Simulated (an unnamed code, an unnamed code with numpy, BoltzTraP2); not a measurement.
## NaCoO2: electron mobility, acoustic against temperature, fitted and tested on a withheld row

System: NaCoO2, 1 Na, 1 Co and 2 O in the cell, space group R-3m. Cell as run: a = 5.286, b = 5.286, c = 5.286 Å, angles 31.4, 31.4, 31.4°, 4 atoms. From the study “What limits the mobility in NaCoO2”.

Method: DFT LDA, scalar-relativistic, plane waves, PAW (unnamed code). Settings shared by all rows: cutoff 420 eV. The relaxation-time mobilities include in-scattering, computed again from the inputs after a first pass without it. The continuum model cannot tell whether a carrier traps itself on a few atoms, as holes do in many halides and oxides. Two models stand side by side: the polaron model dresses the carrier and counts polar modes alone, while the relaxation-time model keeps the bare mass and adds acoustic and impurity scattering, so their mobilities need not agree. Hellwarth's formula also reads low where kT is well under the phonon energy, by about 3kT/2ħω. These are closed-form models on parabolic, isotropic bands, good for trends.

Models at n = N_ionised = 1e16 cm^-3; no intervalley or optical deformation scattering.

Computed values, one withheld:

```
temperature (K)  electron mobility, acoustic (cm²/Vs)
            100                                  9520
            150                                  5180
            200                                  3370
            300                                     ?
            400                                  1190
            500                                   851
            700                                   514
```

**Question.** Choose a law, fit it, and give the withheld electron mobility, acoustic (temperature = 300 K).

**Law.** Phonon-limited mobilities often follow a power of the temperature over a limited range, a straight line of ln μ against ln T. Only rows from 200 K up are used. In symbols, ln μ = c0 + c1 ln T, with electron mobility, acoustic in cm²/Vs.

**Fit.** Least squares on 4 rows: the means are 6.01388 for ln T and 7.04825 for ln μ; the sums about the means are Sxx = 0.841449 and Sxy = -1.26322. So c1 = Sxy/Sxx = -1.5012 and c0 = 7.04825 − c1 × 6.01388 = 16.077.

```csv
temperature (K),ln T,ln μ,computed,fit,computed − fit
200,5.2983,8.1227,3370,3371.8,-1.8
400,5.9915,7.0817,1190,1191.0,-1.0
500,6.2146,6.7464,851,852.0,-1.0
700,6.5511,6.2422,514,514.1,-0.1
```

The exponent is c1 = -1.5, so μ goes as T^-1.5 over this range. This recovers the T^(−3/2) law that the deformation-potential formula has built in.

**Prediction.** At temperature = 300 K, ln T = 5.7038, the fit gives ln μ = 7.5145, so the law predicts 1834.4 cm²/Vs. The computed value is 1830 cm²/Vs, 4.4 below the prediction (0.2 % of it). The row lies between fitted rows, so this is an interpolation.

Wall times in the study that this comes from, which may hold more runs than are used here (LDA, NaCoO2, 4 atoms), all on 2 threads of AMD EPYC 9R45 (Zen 5), shared host:

| program | run | k-mesh | cutoff | dense mesh | runs | wall time |
| --- | --- | --- | --- | --- | --- | --- |
| unnamed code | SCF | 9×9×9 | 420 eV | – | 1 | 0.7 s |
| unnamed code | cell relaxation | 9×9×9 | 420 eV | – | 1 | 2.8 s |
| unnamed code | cell relaxation | 12×12×12 | 420 eV | – | 2 | 5.1 to 5.7 s each |
| unnamed code | SCF, dense-mesh levels and bands, from a saved state | 12×12×12 | 420 eV | 18×18×18 | 1 | 4 s |
| unnamed code | SCF and states at listed k-points, from a saved state | 12×12×12 | 420 eV | – | 3 | 1.4 to 1.9 s each |
| BoltzTraP2 | BoltzTraP2 interpolation and integration | – | – | 18×18×18 | 1 | 2.9 s |
| unnamed code | relaxation of atoms and states at listed k-points | 9×9×9 | 420 eV | – | 6 | 2.7 to 6 s each |
| unnamed code | relaxation of atoms | 9×9×9 | 420 eV | – | 1 | 16 s |
| unnamed code | DFPT phonons | 12×12×12 | 420 eV | – | 1 | 1.9 min |

[Launcher and loader lines and one remark on files are left out of these logs.]

[Logs are printed without paths, hosts, clocks, repeated set-up lines and the standing remarks that a program may print on its own settings, such as how far it seeks lower states.]

[Hosts, paths, dates, database ids (printed as entryN), source tags and the programs' standing remarks are cut or masked in the printed files.]
